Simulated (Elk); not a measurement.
**AgI: optical spectrum from first principles**

Wanted: where AgI starts to absorb, how strongly, and its refractive index. The cell comes from an older database entry, whose edges can differ from later determinations, mostly by under a per cent.

Method: DFT, LDA, all-electron APW+lo, Dirac cores, scalar-relativistic bands, independent-particle optical response without local fields, in Elk 11.2.3 (patched build).

The database entry behind the starting cell differs from later determinations by our own check (about 0.3 % short), so it need not match the best structure at ambient conditions.

### 1. Set-up

It takes space group F-43m (No. 216, cubic). Conventional cell: a = 6.473 Å, b = 6.473 Å, c = 6.473 Å, α = 90.00°, β = 90.00°, γ = 90.00°. I has 4 Ag at 2.80 Å nearest. Ag has 4 I at 2.80 Å nearest. Farther neighbours and most contacts between anions are not listed.

### 2. Ground state

The self-consistent density comes first; it also tells whether there is a gap, which decides the occupations and the need for a Drude term.

This step: DFT, LDA, all-electron APW+lo, Dirac cores, scalar-relativistic bands, ground state (Elk 11.2.3 (patched build)).

Input file elk.in:

```
tasks
  0
  120

xctype
  3

nempty
  12

lorbcnd
  .true.

rgkmax
  7.0

swidth
  0.0018375

maxscl
  100

epsengy
  1e-05

sppath
  './'

avec
  0.000000000000 6.116098602351 6.116098602351
  6.116098602351 0.000000000000 6.116098602351
  6.116098602351 6.116098602351 0.000000000000

atoms
  2
  'I.in'
  1
  0.750000000000 0.750000000000 0.750000000000   0.000 0.000 0.000
  'Ag.in'
  1
  0.000000000000 0.000000000000 0.000000000000   0.000 0.000 0.000

ngridk
  9 9 9
```

The run is started by

```console
> OMP_NUM_THREADS=4 elk
```

Numbers of over 12 decimals in the logs are rounded to 6 here.

What it wrote:

```text
┌─────────────────────────┐
│ Elk code version 11.2.3 │
└─────────────────────────┘

All units are atomic (Hartree, Bohr, etc.)

┌─────────────────────────────────────────────────┐
│ Ground-state run starting from atomic densities │
└─────────────────────────────────────────────────┘

Lattice vectors :
   0.000000000       6.116098602       6.116098602
   6.116098602       0.000000000       6.116098602
   6.116098602       6.116098602       0.000000000

Reciprocal lattice vectors :
 -0.5136595823      0.5136595823      0.5136595823
  0.5136595823     -0.5136595823      0.5136595823
  0.5136595823      0.5136595823     -0.5136595823

Unit cell volume      :    457.5656677
Brillouin zone volume :   0.5421084468

Muffin-tin inner radius fraction :   0.1000000000E-01

Nuclei treated as point charges

Species : 1 (I)
 parameters loaded from : I.in
 name : iodine
 nuclear charge    :   -53.00000000
 electronic charge :    53.00000000
 atomic mass :    231332.6972
 muffin-tin radius :    2.600000000
 number of radial points in muffin-tin :    597
 inner part over the whole radius :   0.9964907323E-02
 number on inner part of muffin-tin    :    426
 approximate nuclear radius :   0.9002358621E-04
 number of mesh points to nuclear radius :    216
 atomic positions (lattice), magnetic fields (Cartesian) :
  1 :   0.00000000  0.00000000  0.00000000    0.00000000  0.00000000  0.00000000

Species : 2 (Ag)
 parameters loaded from : Ag.in
 name : silver
 nuclear charge    :   -47.00000000
 electronic charge :    47.00000000
 atomic mass :    196631.6998
 muffin-tin radius :    2.600000000
 number of radial points in muffin-tin :    597
 inner part over the whole radius :   0.9869554211E-02
 number on inner part of muffin-tin    :    425
 approximate nuclear radius :   0.8648227117E-04
 number of mesh points to nuclear radius :    213
 atomic positions (lattice), magnetic fields (Cartesian) :
  1 :   0.25000000  0.25000000  0.25000000    0.00000000  0.00000000  0.00000000

Total number of atoms per unit cell :    2
Total muffin-tin volume :    147.2443533
 ratio of muffin-tin to unit cell volume :   0.3217993911

Spin treatment :
 spin-unpolarised

Number of Bravais lattice symmetries :   48
Number of crystal symmetries         :   24
Crystal has no inversion symmetry
Complex Hermitian eigensolver will be used

k-point grid :      9     9     9
k-point offset :    0.000000000       0.000000000       0.000000000
k-point set is reduced with full crystal symmetry group
Total number of k-points :       55

Muffin-tin radius times maximum |G+k| :    7.000000000
 using average radius
Maximum |G+k| for APW functions       :    2.692307692
Maximum (1/2)|G+k|²                   :    3.624260355
Maximum |G| for potential and density :    12.00000000
Constant for pseudocharge density :    8
 order of it for each species :   15  15
 order of it for pair densities of each species (exact exchange by exxq0 0: 15) :   10  10
Radial integration step length :    1

G-vector grid sizes :     35    35    35
Number of G-vectors :    13371

Maximum angular momentum used for
 APW functions            :    8
 outer part of muffin-tin :    6
 inner part of muffin-tin :    2

Total nuclear charge    :   -100.0000000
Total core charge       :    64.00000000
Total valence charge    :    36.00000000
Total excess charge     :    0.000000000
Total electronic charge :    100.0000000

Effective Wigner radius, rₛ :    1.029883912

Number of empty states         :     24
Total number of valence states :     43
Total number of core states    :     64

Conduction state local-orbitals added automatically
Third-order local-orbitals added for an l without core states : F
Total number of local-orbitals :    131

Exchange-correlation functional :      3     0     0
 Perdew-Wang/Ceperley-Alder, Phys. Rev. B 45, 13244 (1992)
 gradient requirement :    0
 local density approximation (LDA)

Smearing type :    3
 Fermi-Dirac
Smearing width :   0.1837500000E-02
Effective electronic temperature (K) :    580.2366081

Mixing type :    3
 Broyden mixing, J. Phys. A: Math. Gen. 17, L317 (1984)

Kohn-Sham potential initialised from atomic data

┌──────────────────────────────┐
│ Self-consistent loop started │
└──────────────────────────────┘

┌─────────────────┐
│ Loop number : 1 │
└─────────────────┘

Energies :
 Fermi                       :     0.74851658278622E-02
 sum of occupied eigenvalues :     -7531.5866637283
 electron kinetic            :      13090.895956125
 core electron kinetic       :      12704.449369627
 Coulomb                     :     -25196.724157272
 Coulomb potential           :     -20194.780483292
 nuclear-nuclear             :     -1103.7298711066
 electron-nuclear            :     -28012.607637986
 Hartree                     :      3919.6133518207
 Madelung                    :     -15099.333915626
 xc potential                :     -427.70213656171
 exchange                    :     -310.64213110962
 correlation                 :     -9.568756
 electron entropic           :    -0.39720972442953E-07
 total energy                :     -12426.039087875

Density of states at Fermi energy :   0.1124997409E-02
 (states/Hartree/unit cell)

Estimated indirect band gap :   0.3258008930E-01
 from k-point 1 to k-point 1
Estimated direct band gap   :   0.3258008930E-01
 at k-point 1

Charges :
 core                        :    64.00000000
 valence                     :    36.00000000
 interstitial                :    3.192990301
 muffin-tins (core leakage)
  species : 1 (I)
   atom 1                    :    51.00170029     (  0.2025562625E-03)
  species : 2 (Ag)
   atom 1                    :    45.80530941     ( -0.5336243962E-05)
 total in muffin-tins        :    96.80700970
 total calculated charge     :    99.99965901
 total charge                :    100.0000000
 error                       :   0.3409937120E-03

┌─────────────────┐
│ Loop number : 2 │
└─────────────────┘

Energies :
 Fermi                       :     0.81656569357016E-02
 sum of occupied eigenvalues :     -7531.5570133982
 electron kinetic            :      13090.809246564
 core electron kinetic       :      12704.359835130
 Coulomb                     :     -25196.801204565
 Coulomb potential           :     -20194.726941501
 nuclear-nuclear             :     -1103.7298711066
 electron-nuclear            :     -28012.815555357
 Hartree                     :      3919.7442218988
 Madelung                    :     -15099.437733815
 xc potential                :     -427.63931846165
 exchange                    :     -310.64703043835
 correlation                 :     -9.568896
 electron entropic           :    -0.37607490634056E-07
 total energy                :     -12426.207884339

Density of states at Fermi energy :   0.1059087659E-02
 (states/Hartree/unit cell)

Estimated indirect band gap :   0.3280024365E-01
 from k-point 1 to k-point 1
Estimated direct band gap   :   0.3280024365E-01
 at k-point 1

Charges :
 core                        :    64.00000000
 valence                     :    36.00000000
 interstitial                :    3.191275807
 muffin-tins (core leakage)
  species : 1 (I)
   atom 1                    :    51.00030723     (  0.2025164054E-03)
  species : 2 (Ag)
   atom 1                    :    45.80841696     ( -0.5336246677E-05)
 total in muffin-tins        :    96.80872419
 total calculated charge     :    99.99965911
 total charge                :    100.0000000
 error                       :   0.3408890638E-03

RMS change in Kohn-Sham potential (target) :   0.7660836216E-01 (  0.1000000000E-05)
Absolute change in total energy (target)   :   0.1687964643     (  0.1000000000E-04)

[... 13 loops left out ...]

┌──────────────────┐
│ Loop number : 16 │
└──────────────────┘

Energies :
 Fermi                       :     0.99061051400402E-01
 sum of occupied eigenvalues :     -7523.9367321867
 electron kinetic            :      13094.006145967
 core electron kinetic       :      12705.112372812
 Coulomb                     :     -25199.358586871
 Coulomb potential           :     -20193.070906062
 nuclear-nuclear             :     -1103.7298711066
 electron-nuclear            :     -28019.607287014
 Hartree                     :      3923.9785712492
 Madelung                    :     -15102.823133840
 xc potential                :     -424.87197209152
 exchange                    :     -310.80642037895
 correlation                 :     -9.573406
 electron entropic           :    -0.90852722825702E-08
 total energy                :     -12425.732266952

Density of states at Fermi energy :   0.2231173257E-03
 (states/Hartree/unit cell)

Estimated indirect band gap :   0.3847834193E-01
 from k-point 1 to k-point 1
Estimated direct band gap   :   0.3847834193E-01
 at k-point 1

Charges :
 core                        :    64.00000000
 valence                     :    36.00000000
 interstitial                :    3.142205051
 muffin-tins (core leakage)
  species : 1 (I)
   atom 1                    :    50.94946563     (  0.1976051858E-03)
  species : 2 (Ag)
   atom 1                    :    45.90832932     ( -0.5336277930E-05)
 total in muffin-tins        :    96.85779495
 total calculated charge     :    99.99966985
 total charge                :    100.0000000
 error                       :   0.3301545053E-03

RMS change in Kohn-Sham potential (target) :   0.4926771787E-08 (  0.1000000000E-05)
Absolute change in total energy (target)   :   0.2472483175E-05 (  0.1000000000E-04)

Convergence targets achieved

┌──────────────────┐
│ Loop number : 17 │
└──────────────────┘

Energies :
 Fermi                       :     0.99061050983955E-01
 sum of occupied eigenvalues :     -7523.9367321955
 electron kinetic            :      13094.006145940
 core electron kinetic       :      12705.112372877
 Coulomb                     :     -25199.358586810
 Coulomb potential           :     -20193.070906051
 nuclear-nuclear             :     -1103.7298711066
 electron-nuclear            :     -28019.607286916
 Hartree                     :      3923.9785712129
 Madelung                    :     -15102.823133785
 xc potential                :     -424.87197208441
 exchange                    :     -310.80642037731
 correlation                 :     -9.573406
 electron entropic           :    -0.90852709224058E-08
 total energy                :     -12425.732266916

Density of states at Fermi energy :   0.2231172893E-03
 (states/Hartree/unit cell)

Estimated indirect band gap :   0.3847834253E-01
 from k-point 1 to k-point 1
Estimated direct band gap   :   0.3847834253E-01
 at k-point 1

Charges :
 core                        :    64.00000000
 valence                     :    36.00000000
 interstitial                :    3.142205047
 muffin-tins (core leakage)
  species : 1 (I)
   atom 1                    :    50.94946563     (  0.1976051844E-03)
  species : 2 (Ag)
   atom 1                    :    45.90832932     ( -0.5336276661E-05)
 total in muffin-tins        :    96.85779495
 total calculated charge     :    99.99966985
 total charge                :    100.0000000
 error                       :   0.3301545078E-03

┌──────────────────────────────┐
│ Self-consistent loop stopped │
└──────────────────────────────┘

Warning : core states of species 1 leak from the muffin-tin :   0.1976051844E-03

Wrote STATE.OUT
```

The job ended after 14 s (4 threads of Arm Neoverse V1, shared host; peak memory 0.1 GiB; 51 s of CPU time).

Read-outs, printed or worked out from the files:

* total energy: -12426 Ha
* Fermi energy: 2.696 eV
* DOS at the Fermi level: 8.20e-6 states/eV/cell
* gap on the k-mesh: 1.047 eV
* direct gap on the mesh: 1.047 eV

There is a gap, 1.05 eV on this mesh (points off the mesh can give less), so no carriers' term is needed.

### 3. Independent particles

With the density converged, the vertical transitions are summed over the zone.

This step: DFT, LDA, all-electron APW+lo, Dirac cores, scalar-relativistic bands, independent-particle optical response without local fields (Elk 11.2.3 (patched build)).

elk.in: that of step 2 with these lines changed.

```diff
@@ -1,4 +1,6 @@
 tasks
-  0
-  120
+  121
+
+optcomp
+  1 1
 
@@ -17,9 +19,7 @@
 swidth
-  0.0018375
+  0.0055124
 
-maxscl
-  100
-
-epsengy
-  1e-05
+wplot
+  400 100 0
+  0.0 0.58799
```

The run is started by

```console
> OMP_NUM_THREADS=4 elk
```

What it wrote:

```text
┌─────────────────────────────────┐
│ Elk code version 11.2.3 started │
└─────────────────────────────────┘

┌────────────────────┐
│ Current task : 121 │
└────────────────────┘

Info(findsymcrys): atomic basis shift (lattice) :
  0.2500000000      0.2500000000      0.2500000000
See GEOMETRY.OUT for new atomic positions

Info(dielectric):
 dielectric tensor written to EPSILON_ij.OUT
 optical conductivity written to SIGMA_ij.OUT
 for components
  i = 1, j = 1

┌──────────────────┐
│ Elk code stopped │
└──────────────────┘
```

It took 1.3 s on 4 threads; peak memory 0.04 GiB; 5.5 s of CPU time.

Numbers from this step:

| Item | Value |
| --- | --- |
| electronic dielectric constant ε∞, mean over x, y and z (by symmetry where fewer were run) | 6.208 |

The Im ε, E ∥ x has structure finer than the step of the table below, so its rows give means over 0.5 eV, whole bins alone (the curve runs from 0 to 16.0 eV). Peaks (eV: height): 3.64: 4.50, 5.32: 8.32, 6.52: 8.46.

Sum at mesh points, not converged in k; values under the direct gap are tails of Lorentzian lines. Im ε, E ∥ x against photon energy; means over each step:

photon energy (eV), Im ε, E ∥ x and a bar:
```
      0.5       0.13 
      1.0       0.75 ##
      1.5       1.10 ####
      2.0       1.41 #####
      2.5       1.85 #######
      3.0       2.97 ###########
      3.5       3.58 #############
      4.0       3.37 ############
      4.5       3.77 ##############
      5.0       5.45 ####################
      5.5       7.10 ###########################
      6.0       6.31 ########################
      6.5       7.95 ##############################
      7.0       6.74 #########################
      7.5       5.69 #####################
      8.0       4.08 ###############
      8.5       2.87 ###########
      9.0       2.27 ########
      9.5       2.49 #########
     10.0       1.94 #######
     10.5       1.81 ######
     11.0       1.29 ####
     11.5       1.07 ####
     12.0       1.03 ###
     12.5       0.92 ###
     13.0       0.82 ###
     13.5       0.89 ###
     14.0       0.88 ###
     14.5       1.03 ###
     15.0       1.10 ####
     15.5       0.90 ###
```

The reflectivity at normal incidence, E ∥ x has structure finer than the step of the table below, so its rows give means over 0.5 eV, whole bins alone (the curve runs from 0 to 16.0 eV). Peaks (eV: height): 3.56: 24.6, 5.36: 32.8, 7.96: 43.9, 9.64: 35.6, 10.72: 36.0, 15.44: 17.2.

Sum at mesh points, not converged in k. Reflectivity at normal incidence, E ∥ x against photon energy; means over each step:

```tsv
photon energy (eV)	reflectivity at normal incidence, E ∥ x (%)
0.5	18.7
1.0	19.3
1.5	20.1
2.0	19.2
2.5	20.6
3.0	22.3
3.5	22.8
4.0	20.2
4.5	22.8
5.0	27.1
5.5	30.1
6.0	28.0
6.5	34.1
7.0	37.2
7.5	37.6
8.0	42.0
8.5	39.2
9.0	30.5
9.5	31.6
10.0	30.1
10.5	32.6
11.0	31.4
11.5	26.5
12.0	22.9
12.5	18.0
13.0	14.7
13.5	10.9
14.0	9.89
14.5	10.0
15.0	12.6
15.5	15.9
```

Sum at mesh points, not converged in k; values under the direct gap are tails of Lorentzian lines. Table of loss function −Im 1/ε at q → 0, E ∥ x by energy loss; read off at these points:

energy loss (eV), loss function −Im 1/ε at q → 0, E ∥ x and a bar:
```
     0.00       0.00 
     0.50       0.00 
     1.00       0.02 #
     1.50       0.02 
     2.00       0.03 #
     2.50       0.04 #
     3.00       0.06 #
     3.50       0.06 #
     4.00       0.09 ##
     4.50       0.07 ##
     5.00       0.06 ##
     5.50       0.12 ###
     6.00       0.13 ###
     6.50       0.11 ###
     7.00       0.15 ####
     7.50       0.17 ####
     8.00       0.20 #####
     8.50       0.27 #######
     9.00       0.42 ##########
     9.50       0.33 ########
    10.00       0.46 ###########
    10.50       0.44 ###########
    11.00       0.67 ################
    11.50       0.89 ######################
    12.00       0.87 #####################
    12.50       1.09 ##########################
    13.00       1.22 #############################
    13.50       0.98 ########################
    14.00       1.00 ########################
    14.50       0.85 ####################
    15.00       0.86 #####################
    15.50       1.14 ############################
    15.68       1.25 ##############################
```

At chosen wavelengths:

```tsv
wavelength (nm)	n	k	R (%)	1/α
800	2.67	0.206	20.9	309 nm
633	2.51	0.242	19.0	208 nm
532	2.59	0.334	20.3	127 nm
450	2.65	0.377	21.2	95 nm
405	2.65	0.669	23.1	48 nm
365	2.62	0.517	21.6	56 nm
308	2.33	0.680	19.3	36 nm
```

Below the direct gap, k and the depth come from the tails of the Lorentzian lines, not from transitions.

Rows near the edge hang on the gap, which this functional as a rule makes too small, and phonon-assisted absorption is left out.

### 4. Summary of results

```yaml
electronic_dielectric_constant_eps_infinity_mean_over_x_y_and_z_by_symmetry_where_fewer_were_run_independent_particles: 6.21
```

**Reading.** At this level (LDA, independent particles) AgI has ε∞ = 6.21 and n = 2.58 at 1550 nm. On the mesh the gap is 1.05 eV and the least direct gap 1.05 eV. Excitons and phonon-assisted transitions are missing, and so are local fields; LDA gaps are as a rule too small, which pulls the onset down and ε∞ up. Spin-orbit coupling is left out although heavy atoms are present. The sum runs over mesh points 0.19 Å⁻¹ apart with no interpolation, so peaks are partly noise of the mesh; over so small a direct gap single mesh points weigh heavily, so ε∞, n and their changes from run to run can be far off.

[Machine, clock and banner lines and Python warnings are left out of the logs.]

[Logs are printed without paths, hosts, clocks, repeated set-up lines and the standing remarks that a program may print on its own settings, such as how far it seeks lower states.]

[Hosts, paths, dates, database ids (printed as entryN), source tags and the programs' standing remarks are cut or masked in the printed files.]
